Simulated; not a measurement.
# Ga_i (6-fold void) (+2) in a 72-atom cell of GaN (P6_3mc)

One charge state (+2) of a self-interstitial in GaN (P6_3mc), run in a cell of 72 host atoms with 1 Ga put in.

Calculated with an electronic-structure code; plane-wave PAW DFT, r2SCAN and HSE06; relaxation and single points of a defect supercell at fixed charge in a uniform background.

**1. The starting structure**

The cell holds 73 atoms: 37 Ga and 36 N. Its edges and angles: a = 9.549 Å, b = 9.549 Å, c = 10.367 Å, α = 90.0°, β = 90.0°, γ = 120.0°. It derives from GaN (space group P6_3mc). Nearest the centre at fractional (0.667, 0.667, 0.094): Ga73 at 0.00 Å, N60 at 2.08 Å, Ga62 at 2.08 Å, N68 at 2.08 Å, Ga70 at 2.08 Å, N36 at 2.08 Å, Ga38 at 2.08 Å, Ga41 at 2.45 Å. The cell carries charge +2.

Coordinates:

```xyz
73
Lattice="9.5493 0.0000 0.0000 -4.7746 8.2699 0.0000 0.0000 0.0000 10.3672" Properties=species:S:1:pos:R:3 pbc="T T T"
Ga    1.5915    0.9189    2.5871
Ga    0.0000    1.8377    5.1789
N     1.5915    0.9189    4.5403
N     0.0000    1.8377    1.9485
Ga    1.5915    0.9189    7.7707
Ga    0.0000    1.8377   10.3625
N     1.5915    0.9189    9.7239
N     0.0000    1.8377    7.1321
Ga    0.0000    3.6755    2.5871
Ga   -1.5916    4.5944    5.1789
N     0.0000    3.6755    4.5403
N    -1.5916    4.5944    1.9485
Ga    0.0000    3.6755    7.7707
Ga   -1.5916    4.5944   10.3625
N     0.0000    3.6755    9.7239
N    -1.5916    4.5944    7.1321
Ga   -1.5916    6.4322    2.5871
Ga   -3.1831    7.3510    5.1789
N    -1.5916    6.4322    4.5403
N    -3.1831    7.3510    1.9485
Ga   -1.5916    6.4322    7.7707
Ga   -3.1831    7.3510   10.3625
N    -1.5916    6.4322    9.7239
N    -3.1831    7.3510    7.1321
Ga    4.7747    0.9189    2.5871
Ga    3.1831    1.8377    5.1789
N     4.7747    0.9189    4.5403
N     3.1831    1.8377    1.9485
Ga    4.7747    0.9189    7.7707
Ga    3.1831    1.8377   10.3625
N     4.7747    0.9189    9.7239
N     3.1831    1.8377    7.1321
Ga    3.1832    3.6755    2.5871
Ga    1.5915    4.5944    5.1789
N     3.1832    3.6755    4.5403
N     1.5915    4.5944    1.9485
Ga    3.1832    3.6755    7.7707
Ga    1.5915    4.5944   10.3625
N     3.1832    3.6755    9.7239
N     1.5915    4.5944    7.1321
Ga    1.5916    6.4322    2.5871
Ga    0.0000    7.3510    5.1789
N     1.5916    6.4322    4.5403
N     0.0000    7.3510    1.9485
Ga    1.5916    6.4322    7.7707
Ga    0.0000    7.3510   10.3625
N     1.5916    6.4322    9.7239
N     0.0000    7.3510    7.1321
Ga    7.9577    0.9189    2.5871
Ga    6.3662    1.8377    5.1789
N     7.9577    0.9189    4.5403
N     6.3662    1.8377    1.9485
Ga    7.9577    0.9189    7.7707
Ga    6.3662    1.8377   10.3625
N     7.9577    0.9189    9.7239
N     6.3662    1.8377    7.1321
Ga    6.3662    3.6755    2.5871
Ga    4.7746    4.5944    5.1789
N     6.3662    3.6755    4.5403
N     4.7746    4.5944    1.9485
Ga    6.3662    3.6755    7.7707
Ga    4.7746    4.5944   10.3625
N     6.3662    3.6755    9.7239
N     4.7746    4.5944    7.1321
Ga    4.7746    6.4322    2.5871
Ga    3.1831    7.3510    5.1789
N     4.7746    6.4322    4.5403
N     3.1831    7.3510    1.9485
Ga    4.7746    6.4322    7.7707
Ga    3.1831    7.3510   10.3625
N     4.7746    6.4322    9.7239
N     3.1831    7.3510    7.1321
Ga    3.1831    5.5133    0.9719
```

Screening for the image-charge correction: ε∞ = (5.84, 5.84, 6.02), ε0 = (10.10, 10.10, 11.18), computed on the host (DFPT, PBEsol).

The cell's shortest repeat is 9.5 Å.

The total moment is held at 1 μB.

**2. Relaxing the atoms, r2SCAN**

Random displacements of about 0.05 Å break the site symmetry at the start, so that the relaxation can reach a distorted minimum if there is one. Forces are taken at one point at (¼, ¼, ¼). The cell holds 2 electrons fewer than the neutral one, with a uniform background that keeps it neutral on the whole. The electron count is odd, so at least one spin is unpaired; this run locks the moment at 1 μB.

qp2_M1.relax/input.yaml

```yaml
crystal:
  lattice:
    - [3.18308641, 0.0, 0.0]
    - [-1.5915432, 2.75663369, 0.0]
    - [0.0, 0.0, 5.18358056]
  atoms:
    - { symbol: Ga, position: [0.666667, 0.333333, 0.499108] }
    - { symbol: Ga, position: [0.333333, 0.666667, 0.999108] }
    - { symbol: "N", position: [0.666667, 0.333333, 0.875892] }
    - { symbol: "N", position: [0.333333, 0.666667, 0.375892] }
  supercell: [3, 3, 2]
  defects:
    - { interstitial: { symbol: Ga, position: [0.666667, 0.666667, 0.09375] } }
total_charge: 2
basis:
  ecutwfc: 500
  xc_grid: 2
hamiltonian:
  xc: r2scan
kpoints:
  mp_grid: { grid: [1, 1, 1], shift: [0.25, 0.25, 0.25] }
magnetization:
  spin_polarized: true
  initial_magnetization: 1
  spin_locking: { lock_magnetization: hard }
scf:
  occupations: { method: fixed }
  max_iter: 60
output:
  forces: true
  charged_corrections:
    epsilon: [5.84, 5.84, 6.02]
    static_epsilon: [10.1, 10.1, 11.18]
    defect_position: [0.666667, 0.666667, 0.09375]
relax:
  f_tol: 0.02
  max_steps: 60
  random_displacement: { amplitude: 0.05, seed: 8973 }
checkpoint:
  write: "../qp2_M1.relax.run"
  compress: false
  write_wavefunctions: true
  write_every: 100000
```

Launch:

```
dft run input.yaml --threads 32 --pin off --max-ram 84787MiB --backend cuda --events-out ev --progress --plain --runs-dir out --max-vram 78GiB
```

Numbers of over 12 decimals in the logs are rounded to 6 here.

What it wrote:

```text
[... repeated set-up lines and file paths are left out, and long positions are rounded to six places ...]
Warning: This run holds its total moment fixed (magnetization.spin_locking.lock_magnetization: hard) and mixes its density by anderson or broyden (scf.mixing.algorithm, typed or taken by auto). [...]
Engine: dft, aarch64-unknown-linux-gnu
Pseudopotentials: kind: paw
Pseudopotential: Ga, paw, valence charge 13, recommended cutoff 500 eV (meta_gga), Ga.paw
Pseudopotential: N, paw, valence charge 5, recommended cutoff 500 eV (meta_gga), N.paw
Functional definition: r2SCAN
  parameter k0 = 0.174
  parameter k1 = 0.065
  parameter a1 = 4.9479
  exchange = r2scan_x(k0 = k0, k1 = k1, a1 = a1)
  correlation = r2scan_c
[...]
Crystal: 73 atoms, lattice volume = 818.710 Å³
Basis set: ecut = 500 eV, 20899 PW (Γ), exchange–correlation on 144×144×160 points (8 copies of the dense FFT grid, shifted against one another)
Bands: 403, of which v1, the nominal top of the filled ones, is band 330 counted from 1 (329 counted from 0)
Symmetry: 1 space group operations
k-points: 1
Non-local potential: Ga, projectors of the file, l = 0: 2, l = 1: 2, l = 2: 3, l = 3: 1
Non-local potential: N, projectors of the file, l = 0: 2, l = 1: 2, l = 2: 1
PAW form: soft (Blöchl's): semilocal exchange-correlation on the pseudo side does not see the compensation charge
PAW frozen core: Ga, regenerated for the run's functional (the file was generated under x = pbe(κ = 0.804, μ = 0.219515), c = pbe(β = 0.066725))
PAW frozen core: N, regenerated for the run's functional (the file was generated under x = pbe(κ = 0.804, μ = 0.219515), c = pbe(β = 0.066725))
PAW one-centre angular grid: Ga, 590 points (default); XC on 160 Gauss nodes
PAW one-centre angular grid: N, 302 points (default); XC on 160 Gauss nodes
Initial density: superposition of atomic densities (chi_scale 0.1, normalization cell, long waves kept (reshape's long-wave potential 0.21 eV rms))
Starting moments: Σ|m| = 1 μB on 73 of 73 sites
Initial wavefunctions: pseudopotential atomic-orbital guess
[...]
Functional: x = r2scan, c = r2scan; τ floored in thin density (d = 2e-4 eV/Å³)
SCF iter   1: F=—  HF=-154171.919084 eV  |Δ(HF+E_count)|=         —  Δρ=5.73e-2 (↑5.61e-2 ↓5.73e-2)  dr2=8.81e1  dr2_τ=2.62e0  dr2_m=1.18e-1  M=1.000 μB ∫|m|=1.101 μB  Hψ=2326
preconditioner: auto → Resta (q_TF=auto, 2.631 Å⁻¹)  ε∞=4.4  [insulator: Δε(μ)=1.715 eV  Ē_g=18.141 eV  n_scr=236 (ndim 8)  ℏωp=33.3 eV  f_vac=0.000  ε∞_Penn≈4.4]
spin=Collinear: Resta preconditioning applied to the charge; magnetization (m = ρ↑ − ρ↓) channel mixes plain (no charge-response kernel on spin).
SCF iter   2: F=—  HF=-154156.137618 eV  |Δ(HF+E_count)|=    1.58e1  Δρ=3.51e-2 (↑3.51e-2 ↓3.48e-2)  dr2=3.13e1  dr2_τ=1.42e-1  dr2_m=1.80e-3  M=1.000 μB ∫|m|=1.256 μB  Hψ=1539  κ⁻¹=1.0e0(r=1)
[...]
SCF iter  12: F=-154152.779015 eV  HF=-154152.779017 eV  |Δ(HF+E_count)|=   7.70e-7  Δρ=1.34e-5 (↑1.33e-5 ↓1.34e-5)  dr2=3.74e-6  dr2_τ=1.80e-8  dr2_m=9.23e-9  M=1.000 μB ∫|m|=1.229 μB  Hψ=2086
SCF 1 converged in 12 iterations: F = -154152.779015 eV  dr2 = 3.74e-6
  greatest PAW one-centre occupation: 0.996 electrons in one spin orbital (limit 2), on the Ga atom at site 72 (counted from 0), in its partial waves of l = 2
relax step   1: F+E_penalty+E_count = -154152.77901550 eV  Δ(F+E_penalty+E_count) = +0.000e0 eV  max|allowed force component| = 6.247e0 eV/Å  Δτ_max = 0.0000 Å  (12 SCF iters, dr2 threshold 1.00e-5 eV, accepted)
[... the SCF cycles and remarks between the steps are left out from here to the last step ...]
relax step   2: F+E_penalty+E_count = -154156.70363499 eV  Δ(F+E_penalty+E_count) = -3.925e0 eV  max|allowed force component| = 2.037e0 eV/Å  Δτ_max = 0.1540 Å  (8 SCF iters, dr2 threshold 1.00e-4 eV, accepted)
relax step   3: F+E_penalty+E_count = -154157.89865360 eV  Δ(F+E_penalty+E_count) = -1.195e0 eV  max|allowed force component| = 3.167e-1 eV/Å  Δτ_max = 0.2000 Å  (8 SCF iters, dr2 threshold 1.00e-4 eV, accepted)
relax step   4: F+E_penalty+E_count = -154157.91851209 eV  Δ(F+E_penalty+E_count) = -1.986e-2 eV  max|allowed force component| = 5.094e-1 eV/Å  Δτ_max = 0.0868 Å  (9 SCF iters, dr2 threshold 6.27e-6 eV, accepted)
relax step   5: F+E_penalty+E_count = -154157.94278154 eV  Δ(F+E_penalty+E_count) = -2.427e-2 eV  max|allowed force component| = 6.206e-2 eV/Å  Δτ_max = 0.0529 Å  (7 SCF iters, dr2 threshold 1.62e-5 eV, accepted)
[...]
SCF 6 converged in 8 iterations: F = -154157.943442 eV  dr2 = 2.72e-8
relax step   6: F+E_penalty+E_count = -154157.94344176 eV  Δ(F+E_penalty+E_count) = -6.602e-4 eV  max|allowed force component| = 1.030e-2 eV/Å  Δτ_max = 0.0066 Å  (8 SCF iters, accepted)
[...]
iter 1 solved again at ethr=4.21e-12 eV; its pass at ethr=3.10e-3 eV (dr2=2.78e-8 eV) is discarded
SCF iter   1: F=—  HF=-154157.943442 eV  |Δ(HF+E_count)|=         —  Δρ=1.09e-6 (↑1.09e-6 ↓1.08e-6)  dr2=2.72e-8  dr2_τ=1.85e-10  dr2_m=1.59e-10  M=1.000 μB ∫|m|=1.232 μB  Hψ=2899
[...]
SCF iter   2: F=-154157.943442 eV  HF=-154157.943442 eV  |Δ(HF+E_count)|=   5.50e-8  Δρ=8.54e-7 (↑8.51e-7 ↓8.54e-7)  dr2=1.69e-8  dr2_τ=1.00e-10  dr2_m=1.02e-11  M=1.000 μB ∫|m|=1.232 μB  Hψ=1629
SCF 7 converged in 2 iterations: F = -154157.943442 eV  dr2 = 1.69e-8
[...]
NSCF: frozen V_eff on 1 k-points
the band table was solved once a step of the walk had ended and its energy, with any forces and stress, was formed, with the checks that follow a solve (2886 applications of the Hamiltonian). They found nothing against the state; [...]
SCF converged after 2 iterations
Stability not checked: this state was not tested for a lower state beside it, because the mixer in use, unlike msr1, does not test its closes by its own steps (another_mixer; see scf.mixing.algorithm and scf.lower_state_search)
Magnetization: 1.0000 μB (330.0000 up, 329.0000 down)
Absolute magnetization: 1.2050 μB (∫|ρ↑−ρ↓|, with the PAW one-centre terms)
Spin contamination: 0.0040 ħ² per cell (⟨S²⟩ above its minimum at these occupations)
Per-site moments (μB) at R_I (Å): [(-8.464844453173565e-5, 0.798831), (0.000161839, 0.801038), (0.000418468, 0.800385), [... 6 left out ...]
Free energy (F): -154157.943442 eV
Harris-Foulkes:  -154157.943442 eV  (|F-HF|=5.55e-8)
Internal energy: -154157.943442 eV  (E = F + TS)
E sigma→0 (E₀):  -154157.943442 eV
Fermi energy:    11.661083 (↑ 11.661083, ↓ 9.441744) eV
--- Per-component energies (eV) ---
  E_band       = -415.236466
  E_kinetic    = 9000.854197
  E_local      = -71720.519584  (includes V_loc(G=0)·N_el)
  E_nonlocal   = 17576.850780
  E_hartree    = 33179.626708
  E_xc         = -4435.220539
  E_vxc        = -5214.466278  (∫ρ·V_xc dr)
  E_paw        = -78942.572498  (= ΣΔE_a)
  E_vpaw       = -16701.589390  (= ΣTr[D̂ρ^β])
  E_aug_tail   = -0.000849  (compensation charges beyond the density's cutoff)
  E_vtau       = 284.381727  (kinetic-family band-sum trace: ∫τ·v_τ [+ j·A + Jᵃ·Aᵃ] dr)
  E_ewald      = -58791.733747
  E_core_change = -25.227910  (= ΣΔE_core)
  E_smearing   = -0.000000  (= −TS)
  E_closure    = -0.000000  (closes the sum)
  E_deformation_potential = 36.890755  (in the stress; not in F)
  Σ components = -154157.943442   (vs F -154157.943442, Δ=0.00e0)
--- Forces (eV/Å), atoms counted from 1 ---
  atom   1  Ga    -0.00207031     0.00315453    -0.00046149
  atom   2  Ga     0.00063682    -0.00086744    -0.00294290
  [... 4 atoms left out ...]
  [... 67 more lines of this table ...]
  max |Σ_I F_I| component: 6.43e-4 eV/Å
--- Charged-cell corrections in eV (Makov–Payne, q = +2.000 e, ε = [10.100, 10.100, 11.180]) ---
  F (periodic)     = -154157.943442  (uncorrected; the corrections below are reported, never added to it)
  E_corr1          = +0.839777  (monopole, q²α_M/2ε̄L, of the cell on which ε is isotropic)
  F Makov-Payne    = -154157.103664  (F + E_corr1; no measured alignment; for a localised charge, not one spread in a band: unchecked)
  no potential alignment in this run, which stands beside a crystal: run the host's input off dft write-host-input, and read the two finished runs by dft place-levels (neither reads a slab, a wire or a sheet, whose cell leaves a vacuum)
--- Band table (eV) ---
  k-point 0 ↑: bands = ["-7.1499", "-6.8551", "-6.7709", "-6.7033", "-6.6196", "-6.5990", "-6.4978", "-6.4485", "-6.4241", "-6.3540", [... rest cut ...]
  k-point 0 ↓: bands = ["-7.0718", "-6.8239", "-6.7446", "-6.6687", "-6.5642", "-6.5566", "-6.4743", "-6.4283", "-6.3985", "-6.3389", [... rest cut ...]
--- Relaxed structure (6 steps of the walk, 6 accepted, 0 SCFs on fresh bases) ---
  F+E_penalty+E_count = -154157.94344176 eV   max|allowed force component| = 1.030e-2 eV/Å
  atoms:
    - { symbol: Ga, position: [0.222500, 0.110978, 0.250313] }
    - { symbol: Ga, position: [0.111390, 0.222137, 0.499126] }
    [... 4 atoms left out ...]
  [... 67 more lines of this table ...]
```

The job ended after 10 s (1 × NVIDIA GB200 with 32 threads of Arm Neoverse V2, shared host; peak memory 2.4 GiB).

Step by step:

```
step  energy less that of the first step (eV)  largest force component (eV/Å)
   1                                   0.0000                          6.2473
   2                                  -3.9246                          2.0370
   3                                  -5.1196                          0.3167
   4                                  -5.1395                          0.5094
   5                                  -5.1638                          0.0621
   6                                  -5.1644                          0.0103
```

The atoms that moved most (Å, from the sites as typed, ahead of the random displacement, the mean shift of all atoms taken out):

```
atom      dx      dy      dz  length
Ga73  -0.001   0.002   0.288   0.288
Ga65   0.153   0.083   0.164   0.239
Ga33   0.004  -0.173   0.163   0.238
Ga41  -0.145   0.083   0.165   0.235
Ga70  -0.002   0.073  -0.213   0.225
Ga62   0.058  -0.034  -0.214   0.224
Ga38  -0.065  -0.035  -0.211   0.224
 N43  -0.018   0.011   0.086   0.088
```

The largest force component ends at 0.0103 eV/Å, within the tolerance of 0.02 eV/Å. The energy fell by 5.16 eV, counted from the randomly displaced start.

Neighbours of Ga73 at the end:

```
atom  distance (Å)
 N68         1.957
 N36         1.958
 N60         1.958
Ga62         2.413
Ga70         2.414
Ga38         2.415
Ga41         2.498
Ga65         2.504
Ga33         2.504
```

[end of part 1 of 2]

[Logs are printed without paths, hosts, clocks, repeated set-up lines and the standing remarks that a program may print on its own settings, such as how far it seeks lower states.]

[Hosts, paths, dates, database ids (printed as entryN), source tags and the programs' standing remarks are cut or masked in the printed files.]

[A defect's name tells the site on which it was built; relaxed atoms can leave that site.]

[For some hosts the program warned that the k-mesh of the response run may be too coarse for force constants and the static dielectric constant; such warnings are not shown here.]
